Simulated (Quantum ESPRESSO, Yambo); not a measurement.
GaP (F-43m), treated twice.

```xyz
2
Lattice="0.0000 2.7252 2.7252 2.7252 0.0000 2.7252 2.7252 2.7252 0.0000" Properties=species:S:1:pos:R:3 pbc="T T T"
Ga    0.0000    0.0000    0.0000
P     1.3626    1.3626    1.3626
```

The cell and positions come from the Crystallography Open Database and are kept as given unless a step says otherwise.

The first (Yambo, G0W0 on PBE, norm-conserving files, 4×4×4 mesh, 207 bands, screening to 231.3 eV, Godby-Needs plasmon pole) moved the gap on the mesh from 1.65 eV to 2.31 eV.

Question: What gap does the second give (Yambo, one-shot COHSEX on PBE, norm-conserving files, 4×4×4 mesh, 207 bands, screening to 231.3 eV, static)?

3.04 eV, that is +0.72 eV from the first. The static limit lacks the factor Z and usually overshoots.

In the one-shot COHSEX run levels were corrected at 2 k points alone, so a gap called «on the mesh» is the least over those, and an edge elsewhere would be missed.

A denser mesh or path gives a starting gap of 1.59 eV: the GW mesh misses a band edge, so its gaps are not the fundamental one.

Wall times in the study that this comes from, which may hold more runs than are used here (PBE, GaP, 2 atoms, cutoff 104 Ry), all on 4 MPI ranks of Arm Neoverse V1, shared host:

| program | run | k-mesh | bands | wall time |
| --- | --- | --- | --- | --- |
| Quantum ESPRESSO's pw.x | SCF | 6×6×6 | – | 7.7 s |
| Quantum ESPRESSO's pw.x | states at fixed density | 4×4×4 | 490 | 90 s |

Each time is that of one step. Some steps read the files of earlier runs, which need not all be listed here.

[Paths, hosts, dates, memory and timing lines, banners, echoed tables and standing remarks are left out of the program output.]

[Logs are printed without paths, hosts, clocks, repeated set-up lines and the standing remarks that a program may print on its own settings, such as how far it seeks lower states.]

[Runs of the session that timed out or met a known fault of the program may be left out.]

[Hosts, paths, dates, database ids (printed as entryN), source tags and the programs' standing remarks are cut or masked in the printed files.]

[This study's Quantum ESPRESSO runs used version 7.5.]
